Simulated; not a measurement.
# V_O (−1) in a 72-atom cell of SiO2 (P3_221), part 2 of 2

Wanted: the geometry of V_O at charge −1 in SiO2 (P3_221), and the states that it brings. We take a cell of 72 host atoms with 1 O taken out.

Plane-wave PAW DFT, PBEsol; relaxation and single points of a defect supercell at fixed charge in a uniform background.

So far. Step 2 (Geometry, PBEsol): Among the atoms that came to bonding distance: Si10–Si20 2.48 Å (from 3.08).

### Step 3. Levels and charges at this geometry

Level of this step: plane-wave PAW DFT, PBEsol; single point of a charged defect supercell on the structure relaxed with PBEsol; PAW set soft_1.

Defect states can disperse in a cell of this size, so the energy is taken again at a 2×2×2 shifted mesh, on the relaxed structure. This run also reports how far each state near the gap is spread, and the spin density at the nuclei.

The sampling is now a 2×2×2 shifted mesh.

qm1_M1.point/input.yaml reads:

```yaml
crystal:
  checkpoint: "../qm1_M1.relax.run"
  host: checkpoint
total_charge: -1
basis:
  ecutwfc: 420
  xc_grid: 2
hamiltonian:
  xc: pbesol
  pseudopotentials: { kind: paw, paw: { folder: soft_1 }, xc_functional: pbe }
kpoints:
  mp_grid: { grid: [2, 2, 2], shift: [0.5, 0.5, 0.5] }
magnetization:
  spin_polarized: true
  initial_magnetization: 1
  spin_locking: { lock_magnetization: hard }
scf:
  occupations: { method: fermi_dirac, width: 0.01 }
  max_iter: 100
output:
  forces: true
  eigenvalues: true
  charged_corrections:
    epsilon: [2.49, 2.49, 2.52]
    static_epsilon: [4.63, 4.63, 4.85]
    defect_position: [0.293754, 0.427321, 0.440657]
  eigenstates: { localisation: true }
  populations: true
  efg: {}
checkpoint:
  read: "../qm1_M1.relax.run"
  write: "../qm1_M1.point.run"
  compress: false
  write_wavefunctions: false
  write_every: 100000
```

Run with:

```sh
$ dft run input.yaml --threads 4 --pin off --max-ram 7536MiB --backend cpu --events-out ev --progress --plain --runs-dir out
```

Numbers of over 12 decimals in the logs are rounded to 6 here.

Log:

```text
[...]
crystal.checkpoint: the structure is that of <dir>, a `relax` run, at its step 18: its result, under pbesol at a charge of -1 e; 71 atoms read, 0 with a starting moment; crystal.structure_sha256 for this input is
[...]
Crystal: 71 atoms, lattice volume = 923.038 Å³
Basis set: ecut = 420 eV, 18049 PW (Γ), exchange–correlation on 144×144×150 points (8 copies of the dense FFT grid, shifted against one another)
Bands: 261, of which v1, the nominal top of the filled ones, is band 190 counted from 1 (189 counted from 0)
Symmetry: 1 space group operations
[...]
k-points: 4 of 8 (time reversal used)
[...]
Stability of the state it starts from, as read at its close in the collinear treatment: not read negative (Ritz values of 1 − χ₀K, real part plus size of imaginary part, from 1.0 to 1.4, by its mixing steps under no symmetry); [...]
Starting moments: Σ|m| = 1 μB on 71 of 71 sites; this step starts from the density that it was given
[...]
iter 1 solved again at ethr=1.24e-7 eV; its pass at ethr=3.10e-3 eV (dr2=4.69e-4 eV) is discarded
[...]
SCF iter   6: F=-41347.378165 eV  HF=-41347.378165 eV  |F-HF|=7.89e-9  |Δ(HF+E_count)|=   5.04e-8  Δρ=1.01e-6 (↑1.01e-6 ↓9.47e-7)  dr2=2.64e-8  dr2_m=3.50e-10  M=1.000 μB ∫|m|=1.066 μB  ethr=2.34e-11  ⟨swp⟩=4.9  Hψ=6415  notcnv=0
SCF 1 converged in 6 iterations: F = -41347.378165 eV  dr2 = 2.64e-8
[...]
SCF converged after 6 iterations
[...]
Magnetization: 1.0000 μB (190.0000 up, 189.0000 down)
Absolute magnetization: 1.0690 μB (∫|ρ↑−ρ↓|, with the PAW one-centre terms)
[...]
Per-site moments (μB) at R_I (Å): [(0.000200742, 0.660855), (4.21841970653304e-5, 0.666101), (0.000895701, 0.659857), [... 68 left out ...]
Free energy (F): -41347.378165 eV
[...]
Internal energy: -41347.378165 eV  (E = F + TS)
E sigma→0 (E₀):  -41347.378165 eV
Fermi energy:    7.710681 (↑ 7.780423, ↓ 5.765948) eV
[...]
--- Forces (eV/Å), atoms counted from 1 ---
  atom   1  Si    -0.00617302    -0.00021247    -0.00724392
  atom   2  Si     0.00003614    -0.00125696    -0.00054438
  [... 1 atom left out ...]
  atom   4  O     -0.00152854     0.00129060     0.01075929
  [... 1 atom left out ...]
  atom   6  O     -0.01360346     0.01091467     0.01173984
  [... 3 atoms left out ...]
  atom  10  Si     0.01816811     0.00401046     0.01461323
  [... 3 atoms left out ...]
  atom  14  O     -0.00072320     0.00561729    -0.02002025
  [... 1 atom left out ...]
  atom  16  O      0.00055866     0.00115969    -0.00197098
  [... 3 atoms left out ...]
  atom  20  Si    -0.02019565    -0.01474957    -0.01995599
  [... 3 atoms left out ...]
  atom  24  O      0.00958457    -0.00156033     0.00757084
  [... 1 atom left out ...]
  atom  26  O      0.01442821     0.00696771     0.00646994
  [... 1 atom left out ...]
  atom  28  Si    -0.00357104     0.00252778     0.00473129
  [... 6 atoms left out ...]
  atom  35  O      0.00999031     0.00138049    -0.00727564
  [... 36 atoms left out ...]
  max |Σ_I F_I| component: 2.78e-5 eV/Å
--- PAW observables at the nuclei: V_zz in 10²¹ V/m², potentials from the cell's mean, atoms counted from 1 ---
  [... 6 lines on atoms farther from the defect left out ...]
  atom   4  O  V_zz =    +8.986143   η = 0.2903   by run symmetry: allowed
            electrostatic potential = -619.266587 V   contact ρ = 2144.663133 e/Å³   contact ρ_s (e/Å³): all electrons -0.021983, valence -0.004743
  [... 2 lines on atoms farther from the defect left out ...]
  atom   6  O  V_zz =    +9.906368   η = 0.0691   by run symmetry: allowed
[...]
atom  10  Si V_zz =    -5.869762   η = 0.4267   by run symmetry: allowed
[...]
atom  14  O  V_zz =    +7.464518   η = 0.4165   by run symmetry: allowed
[...]
atom  16  O  V_zz =    +9.543360   η = 0.1971   by run symmetry: allowed
[...]
atom  20  Si V_zz =    -4.839607   η = 0.4541   by run symmetry: allowed
[...]
atom  24  O  V_zz =    +9.972196   η = 0.1455   by run symmetry: allowed
[...]
atom  26  O  V_zz =    +8.601806   η = 0.3094   by run symmetry: allowed
[...]
atom  28  Si V_zz =    -1.594703   η = 0.6651   by run symmetry: allowed
[...]
atom  35  O  V_zz =    +9.303965   η = 0.1950   by run symmetry: allowed
[...]
F Makov-Payne    = n/a  (the rows are of the electrons' constant alone; dft place-levels tells what screens the charge)
[...]
--- Band table (eV; the first three rows and the last of 8) ---
[...]
[... further k-points left out ...]
--- Löwdin populations: 71 sites ---
  site symbol       q [e]    m [muB]
     0     Si      2.3189     0.0009
     1     Si      2.3040     0.0014
  [... 1 atom left out ...]
     3      O      6.7407     0.0080
  [... 1 atom left out ...]
     5      O      6.7403     0.0011
  [... 3 atoms left out ...]
     9     Si      2.9016     0.2900
  [... 3 atoms left out ...]
    13      O      6.7387     0.0694
  [... 1 atom left out ...]
    15      O      6.7403     0.0027
  [... 3 atoms left out ...]
    19     Si      2.9747     0.4179
  [... 3 atoms left out ...]
    23      O      6.7393     0.0083
  [... 1 atom left out ...]
    25      O      6.7492     0.0696
  [... 1 atom left out ...]
    27     Si      2.3211     0.0029
  [... 6 atoms left out ...]
    34      O      6.7433     0.0007
  [... 36 atoms left out ...]
  spilling = 0.013948 (of n_electrons = 379.000000)
```

It took 2.8 min on 4 threads of Arm Neoverse V1, shared host; peak memory 4.7 GiB; 11 min of CPU time.

Under PBEsol at a 2×2×2 shifted mesh the largest force component on this structure is 0.02 eV/Å.

States next to the filling edge at the first k-point, on the run's own zero (eigenstates.tsv). The participation number counts the atoms that a state is spread over, of 71; bands count from 0.

```csv
spin,band,energy (eV),occupation,participation,largest share on,share
down,183,2.057,1.00,37.7,O21,0.05
down,184,2.153,1.00,14.3,O26,0.19
down,185,2.196,1.00,13.6,O4,0.20
down,186,2.336,1.00,8.4,O26,0.24
down,187,2.343,1.00,8.3,O14,0.22
down,188,3.362,1.00,6.6,Si10,0.25
down,189,8.253,0.00,6.5,Si20,0.29
down,190,8.633,0.00,61.6,Si20,0.04
down,191,9.225,0.00,52.2,Si20,0.04
down,192,9.505,0.00,39.4,Si20,0.08
down,193,9.600,0.00,46.6,Si20,0.04
up,184,2.117,1.00,16.0,O26,0.17
up,185,2.179,1.00,14.6,O4,0.18
up,186,2.303,1.00,8.5,O26,0.23
up,187,2.321,1.00,7.4,O16,0.25
up,188,3.072,1.00,7.7,Si20,0.21
up,189,7.253,1.00,5.1,Si20,0.33
up,190,8.540,0.00,46.3,Si20,0.07
up,191,9.115,0.00,30.7,Si20,0.11
up,192,9.348,0.00,38.8,Si10,0.07
up,193,9.519,0.00,52.4,O13,0.04
up,194,9.645,0.00,60.3,O66,0.03
```

Under PBEsol at the first k-point of a 2×2×2 shifted mesh, the highest filled state is spin up, spread over 5 of 71 atoms, and the lowest empty one, 1.00 eV above it, is spin down, spread over 7 of 71 atoms.

Valence electrons by atom (Löwdin), nearest atoms first, with the excess over far atoms of the same element, which can also hold differences between inequivalent host sites (the log counts sites from 0):

```csv
atom,distance from the centre (Å),electrons,excess
Si20,1.23,2.975,0.670
Si10,1.45,2.902,0.597
O24,2.10,6.739,-0.007
O16,2.40,6.740,-0.006
O4,2.50,6.741,-0.005
O6,2.71,6.740,-0.006
O26,2.79,6.749,0.003
O14,2.82,6.739,-0.007
```

The largest moments in the atoms' spheres: Si20 0.06, O14 0.05, O26 0.05, Si10 0.05, O24 0.01, O4 0.01 μB.

Contact couplings A = (2/3) μ0 ge μB gN μN ρs / (2S h), for each element's most abundant magnetic isotope:

```csv
atom,isotope,distance from the centre (Å),contact spin density (e/Å³),A (MHz)
Si20,29Si,1.23,5.05,-665.2
Si10,29Si,1.45,4.70,-619.5
O26,17O,2.79,1.26,-112.9
O14,17O,2.82,0.765,-68.8
Si54,29Si,4.02,0.137,-18.0
Si3,29Si,4.17,0.0939,-12.4
O39,17O,3.62,0.128,-11.5
O6,17O,2.71,0.113,-10.2
O25,17O,5.33,0.0993,-8.9
O52,17O,3.54,0.0894,-8.0
```

From the caveats of place-levels on the PBEsol run of this state at a 2×2×2 shifted mesh, each cut to its opening words:

- charge −1 (1 μB): its displacements don't fall off away from the defect: farther atoms stand 0.062 Å off the host's places

### Step 4. Outcome

```
charge                                                                 : −1
total moment                                                           : 1.00 μB, locked in the input
energy gained in the first finished relaxation of this state as set up : 3.97 eV, from the randomly displaced start
largest displacement from the ideal sites                              : 0.58 Å
atoms nearest to the centre                                            : Si 1.23, Si 1.45, O 2.10, O 2.40, O 2.50, O 2.71 Å
highest filled state at the first k-point                              : spin up, spread over 5 of 71 atoms
lowest empty state at the first k-point                                : 1.00 eV above it, spin down, spread over 7 of 71 atoms
largest contact hyperfine coupling                                     : -665 MHz (29Si, Si20)
```

In words: At charge −1 the cell relaxes by 3.97 eV from its start (a figure that depends in part on that start) in its first finished relaxation; after the last one (PBEsol) atoms stand up to 0.58 Å from the ideal sites; at the first k-point the highest filled state is spread over 5 of 71 atoms and the lowest empty one lies 1.00 eV above it. place-levels (PBEsol) holds charge −1 at 1 μB, and puts (0/−1) at 6.23 eV above the valence top, with a gap of 5.72 eV. The energy fell by 3.973 eV from the randomly displaced start; against the sites as typed, O24 ends farthest off, by 0.58 Å, once the mean shift is taken out. Against a neutral run at the same places, place-levels reads the difference in charge as narrow (1.19 Å where it is widest against the cell, wide from 1.48 Å); the carrier so read can be that of either run. Limits: PBEsol makes the gap too small and tends to spread out bound carriers.

[Logs are printed without paths, hosts, clocks, repeated set-up lines and the standing remarks that a program may print on its own settings, such as how far it seeks lower states.]

[Hosts, paths, dates, database ids (printed as entryN), source tags and the programs' standing remarks are cut or masked in the printed files.]

[A defect's name tells the site on which it was built; relaxed atoms can leave that site.]

[For some hosts the program warned that the k-mesh of the response run may be too coarse for force constants and the static dielectric constant; such warnings are not shown here.]
